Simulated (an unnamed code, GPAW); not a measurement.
# Optical spectrum of RbZnCl3 (model structure), level by level

How far do the settings move the optical read-outs of RbZnCl3 (model structure)? The cell was made here by substitution or stacking, whether or not such a phase is known. It was built so: All Cd replaced by Zn and Cs replaced by Rb in the Pm-3m structure of CsCdCl3. The cell is first relaxed with the unnamed code.

Main program and level: GPAW 26.7.0; DFT, PBE, plane-wave PAW (GPAW data sets), scalar-relativistic, RPA, optical limit.

Report form: the programs' logs are mostly left out.

## (1) The starting structure

Symmetry: Pm-3m, No. 221, cubic system. The conventional cell has a = 4.890 Å, b = 4.890 Å, c = 4.890 Å, α = 90.00°, β = 90.00°, γ = 90.00°. Nearest to Rb lie 12 Cl at 3.46 Å. Nearest to Zn lie 6 Cl at 2.44 Å. Nearest to Cl lie 2 Zn at 2.44 Å and 4 Rb at 3.46 Å. All Cd replaced by Zn and Cs replaced by Rb in the Pm-3m structure of CsCdCl3. Farther neighbours and most contacts between anions are not listed.

Structure file:

```cif
data_structure
_symmetry_space_group_name_H-M 'P 1'
_symmetry_Int_Tables_number 1
_cell_length_a 4.8898
_cell_length_b 4.8898
_cell_length_c 4.8898
_cell_angle_alpha 90.000
_cell_angle_beta 90.000
_cell_angle_gamma 90.000
_cell_volume 116.92
loop_
_atom_site_label
_atom_site_type_symbol
_atom_site_fract_x
_atom_site_fract_y
_atom_site_fract_z
_atom_site_occupancy
Rb1 Rb 0.00000 0.00000 0.00000 1
Zn2 Zn 0.50000 0.50000 0.50000 1
Cl3 Cl 0.50000 0.50000 0.00000 1
Cl4 Cl 0.50000 0.00000 0.50000 1
Cl5 Cl 0.00000 0.50000 0.50000 1
```

## (2) Relaxation

The structure was built or cut out here, so it is relaxed before any spectrum is computed.

This step: DFT, PBE, plane-wave PAW, default files, scalar-relativistic, relaxation (unnamed code).

input.yaml reads:

```yaml
crystal:
  lattice:
    - [4.88979827, 0.0, 0.0]
    - [0.0, 4.88979827, 0.0]
    - [0.0, 0.0, 4.88979827]
  atoms:
    - { symbol: Rb, position: [0.0, 0.0, 0.0] }
    - { symbol: Zn, position: [0.5, 0.5, 0.5] }
    - { symbol: Cl, position: [0.5, 0.5, 0.0] }
    - { symbol: Cl, position: [0.5, 0.0, 0.5] }
    - { symbol: Cl, position: [0.0, 0.5, 0.5] }
kpoints:
  mp_grid: { grid: [5, 5, 5] }
scf:
  occupations: { method: fermi_dirac, width: 0.05 }
hamiltonian:
  xc: pbe
output:
  forces: true
  stress: true
relax:
  f_tol: 0.02
  max_steps: 50
  cell: {}
```

Launch:

```
dft run input.yaml --threads 1 --pin off --max-ram 4096MiB --backend cpu --events-out ev --progress --plain --runs-dir out
```

Wall time 8.6 s (1 thread of Arm Neoverse V2, shared host); peak memory 0.37 GiB.

The steps of the relaxation:

| step | energy less that of the first step (eV) | largest force component (eV/Å) | pressure (GPa) | volume (Å³) |
| --- | --- | --- | --- | --- |
| 1 | 0.0000 | 0.0000 | 2.98 | 116.92 |
| 2 | -0.0639 | 0.0000 | 1.02 | 122.22 |
| 3 | -0.0738 | 0.0000 | 0.12 | 125.18 |
| 4 | -0.0739 | 0.0000 | 0.01 | 125.57 |
| 5* | -0.0753 | 0.0000 | 0.01 | 125.57 |

Relaxation steps marked * repeat the geometry before them on a plane-wave basis chosen anew for their cell, so energy and pressure can jump there.

Forces are held to the 48 operations that the run works with; a distortion that breaks them can't arise in this run.

```
conventional cell, symmetrised  before  after  change
                         a (Å)   4.890  5.008  +2.4 %
                         b (Å)   4.890  5.008  +2.4 %
                         c (Å)   4.890  5.008  +2.4 %
              volume (Å³/atom)   23.38  25.11  +7.4 %
```

The relaxed structure:

```cif
data_structure
_symmetry_space_group_name_H-M 'P 1'
_symmetry_Int_Tables_number 1
_cell_length_a 5.0077
_cell_length_b 5.0077
_cell_length_c 5.0077
_cell_angle_alpha 90.000
_cell_angle_beta 90.000
_cell_angle_gamma 90.000
_cell_volume 125.57
loop_
_atom_site_label
_atom_site_type_symbol
_atom_site_fract_x
_atom_site_fract_y
_atom_site_fract_z
_atom_site_occupancy
Rb1 Rb 0.00000 0.00000 0.00000 1
Zn2 Zn 0.50000 0.50000 0.50000 1
Cl3 Cl 0.50000 0.50000 0.00000 1
Cl4 Cl 0.50000 0.00000 0.50000 1
Cl5 Cl 0.00000 0.50000 0.50000 1
```

The relaxation ends with a pressure of 0.01 GPa.

## (3) Ground state

The self-consistent density comes first; it also tells whether there is a gap, which decides the occupations and the need for a Drude term.

This step: DFT, PBE, plane-wave PAW (GPAW data sets), scalar-relativistic, ground state (GPAW 26.7.0).

gs.py reads:

```python
from ase import Atoms
from ase.dft.bandgap import bandgap
from gpaw import GPAW, PW, FermiDirac

atoms = Atoms(['Rb', 'Zn', 'Cl', 'Cl', 'Cl'],
              cell=[[5.007652597100, 0.000000000000, 0.000000000000],
                    [0.000000000000, 5.007652597100, 0.000000000000],
                    [0.000000000000, 0.000000000000, 5.007652597100]],
              scaled_positions=[[1.000000000000, 0.000000000000, 0.000000000000],
                                [0.500000000000, 0.500000000000, 0.500000000000],
                                [0.500000000000, 0.500000000000, 1.000000000000],
                                [0.500000000000, 1.000000000000, 0.500000000000],
                                [0.000000000000, 0.500000000000, 0.500000000000]],
              pbc=[True, True, True])
atoms.calc = GPAW(mode=PW(500), xc='PBE', kpts={'size': (5, 5, 5), 'gamma': True},
                  occupations=FermiDirac(0.05), maxiter=150, txt='gs.txt')
print('energy (eV)', atoms.get_potential_energy())
print('Fermi level (eV)', atoms.calc.get_fermi_level())
print('valence electrons', atoms.calc.get_number_of_electrons())
print('gap (eV)', bandgap(atoms.calc, output=None)[0])
print('direct gap (eV)', bandgap(atoms.calc, direct=True, output=None)[0])
atoms.calc.write('gs.gpw')
```

Launch:

```
OMP_NUM_THREADS=1 python gs.py
```

Read-outs, printed or worked out from the files:

- energy: -14.61 eV
- Fermi energy: 2.144 eV
- gap on the k-mesh: 1.475 eV
- direct gap on the mesh: 1.813 eV
- electrons: 42

There is a gap, 1.47 eV on this mesh (points off the mesh can give less), so no carriers' term is needed.

## (4) Bands for the response

At the fixed density, many empty bands are solved on the mesh of the response, since the spectrum sums over them.

This step: DFT, PBE, plane-wave PAW (GPAW data sets), scalar-relativistic, bands at fixed density (GPAW 26.7.0).

nscf.py reads:

```python
from ase.dft.bandgap import bandgap
from gpaw import GPAW, FermiDirac

calc = GPAW('gs.gpw').fixed_density(kpts={'size': (6, 6, 6), 'gamma': True}, nbands=68, convergence={'bands': 62},
                                    occupations=FermiDirac(0.001), txt='nscf.txt')
print('gap (eV)', bandgap(calc, output=None)[0])
print('direct gap (eV)', bandgap(calc, direct=True, output=None)[0])
print('top band over the Fermi level (eV)', min(calc.get_eigenvalues(kpt=k)[61] for k in range(len(calc.get_ibz_k_points()))) - calc.get_fermi_level())
calc.write('full.gpw', mode='all')
```

Launch:

```
OMP_NUM_THREADS=1 python nscf.py
```

Read-outs, printed or worked out from the files:

- gap on the k-mesh: 1.397 eV

## (5) Dielectric function, RPA

Local fields let the induced charge screen the field inside the cell, which as a rule lowers ε, most along directions where the density is uneven.

This step: DFT, PBE, plane-wave PAW (GPAW data sets), scalar-relativistic, RPA, optical limit (GPAW 26.7.0).

df.py reads:

```python
from gpaw.response.df import DielectricFunction

df = DielectricFunction('full.gpw', frequencies={'type': 'nonlinear', 'domega0': 0.03, 'omega2': 8},
                        ecut=60,
                        eta=0.15,
                        nbands=62,
                        txt='df.txt')
for direction in ['x']:
    df.get_dielectric_function(xc='RPA', direction=direction, filename=f'df_{direction}.csv')
```

Launch:

```
OMP_NUM_THREADS=1 python df.py
```

This step gave:

- electronic dielectric constant ε∞, mean over x, y and z (by symmetry where fewer were run): 3.388
- main peak of Im epsilon, first axis: 8.642 eV

The Im ε, E ∥ x has structure finer than the step of the table below, so its rows give means over 0.5 eV, whole bins alone (the curve runs from 0 to 21.9 eV). Peaks (eV: height): 2.86: 1.05, 4.24: 1.53, 5.61: 2.21, 6.55: 2.40, 7.15: 2.84, 8.64: 2.95, 12.34: 2.19.

Values under the direct gap are tails of Lorentzian lines. Im ε, E ∥ x against photon energy; means over each step:

photon energy (eV), Im ε, E ∥ x and a bar:
```
      0.5       0.01 
      1.0       0.04 
      1.5       0.16 ##
      2.0       0.32 ###
      2.5       0.63 #######
      3.0       0.98 ##########
      3.5       0.49 #####
      4.0       0.98 ##########
      4.5       1.27 #############
      5.0       1.86 ####################
      5.5       1.99 #####################
      6.0       1.87 ####################
      6.5       2.14 ######################
      7.0       2.39 #########################
      7.5       2.19 #######################
      8.0       2.60 ###########################
      8.5       2.85 ##############################
      9.0       2.82 ##############################
      9.5       2.55 ###########################
     10.0       2.47 ##########################
     10.5       2.00 #####################
     11.0       1.82 ###################
     11.5       1.70 ##################
     12.0       2.00 #####################
     12.5       2.08 ######################
     13.0       1.69 ##################
     13.5       1.42 ###############
     14.0       1.19 ############
     14.5       1.14 ############
     15.0       1.07 ###########
     15.5       1.20 #############
     16.0       1.03 ###########
     16.5       1.03 ###########
     17.0       0.97 ##########
     17.5       1.03 ###########
     18.0       1.02 ###########
     18.5       1.05 ###########
     19.0       1.11 ############
     19.5       0.98 ##########
     20.0       0.85 #########
     20.5       0.88 #########
     21.0       0.92 ##########
     21.5       0.78 ########
```

## (6) ALDA kernel

The adiabatic LDA kernel adds short-range exchange and correlation to the response; in crystals it binds no excitons.

This step: DFT, PBE, plane-wave PAW (GPAW data sets), scalar-relativistic, linear-response TDDFT with the ALDA kernel, optical limit (GPAW 26.7.0).

Changes to df.py since step 5:

```diff
@@ -8,2 +8,2 @@
 for direction in ['x']:
-    df.get_dielectric_function(xc='RPA', direction=direction, filename=f'df_{direction}.csv')
+    df.get_dielectric_function(xc='ALDA', direction=direction, filename=f'df_{direction}.csv')
```

Launch:

```
OMP_NUM_THREADS=1 python df.py
```

Read-outs, printed or worked out from the files:

```
electronic dielectric constant ε∞, mean over x, y and z (by symmetry where fewer were run) : 3.517
main peak of Im epsilon, first axis                                                        : 8.611 eV
```

The Im ε has structure finer than the step of the table below, so its rows give means over 0.5 eV, whole bins alone (the curve runs from 0 to 21.9 eV). Peaks (eV: height): base run 2.86: 1.05, 4.24: 1.53, 5.61: 2.21, 6.55: 2.40, 7.15: 2.84, 8.64: 2.95, 12.34: 2.19; ALDA kernel 2.86: 1.09, 4.24: 1.60, 5.61: 2.29, 7.10: 2.94, 8.64: 3.16, 12.26: 2.43.

The runs together. The Im ε by photon energy; means over each step:

```
photon energy (eV)  base run  ALDA kernel
               0.5    0.0141       0.0147
               1.0    0.0371       0.0385
               1.5     0.158        0.163
               2.0     0.320        0.330
               2.5     0.628        0.657
               3.0     0.976         1.01
               3.5     0.490        0.507
               4.0     0.976         1.04
               4.5      1.27         1.31
               5.0      1.86         1.95
               5.5      1.99         2.07
               6.0      1.87         1.94
               6.5      2.14         2.25
               7.0      2.39         2.54
               7.5      2.19         2.41
               8.0      2.60         2.91
               8.5      2.85         3.08
               9.0      2.82         2.92
               9.5      2.55         2.73
              10.0      2.47         2.58
              10.5      2.00         2.11
              11.0      1.82         1.90
              11.5      1.70         1.82
              12.0      2.00         2.21
              12.5      2.08         2.25
              13.0      1.69         1.72
              13.5      1.42         1.46
              14.0      1.19         1.25
              14.5      1.14         1.24
              15.0      1.07         1.21
              15.5      1.20         1.36
              16.0      1.03         1.19
              16.5      1.03         1.21
              17.0     0.967         1.15
              17.5      1.03         1.24
              18.0      1.02         1.20
              18.5      1.05         1.25
              19.0      1.11         1.23
              19.5     0.984         1.03
              20.0     0.851        0.916
              20.5     0.884         1.01
              21.0     0.925        0.980
              21.5     0.782        0.785
```

ε∞ goes from 3.39 to 3.52 and the main peak goes from 8.64 to 8.61 eV.

## (7) Summary of results

```
electronic dielectric constant ε∞, mean over x, y and z (by symmetry where fewer were run) (RPA) : 3.39
main peak of Im epsilon, first axis                                                              : 8.64 eV
```

What this shows: ε∞ moves in “ALDA kernel” (+4 %). On the mesh the gap is 1.40 eV and the least direct gap 1.81 eV, so on this mesh the band edges lie at different points. In the base spectrum excitons and phonon-assisted transitions are missing; PBE gaps are as a rule too small, which pulls the onset down and ε∞ up. The sum runs over mesh points, so small or evenly spaced maxima can still be ripples of the mesh. In this version of GPAW the matrix elements of the optical limit are incomplete, which can lower ε − 1 by up to a tenth where first-row anions or d states rule, and shift it by more in d metals.

[Machine, clock and banner lines and Python warnings are left out of the logs.]

[Logs are printed without paths, hosts, clocks, repeated set-up lines and the standing remarks that a program may print on its own settings, such as how far it seeks lower states.]

[Hosts, paths, dates, database ids (printed as entryN), source tags and the programs' standing remarks are cut or masked in the printed files.]
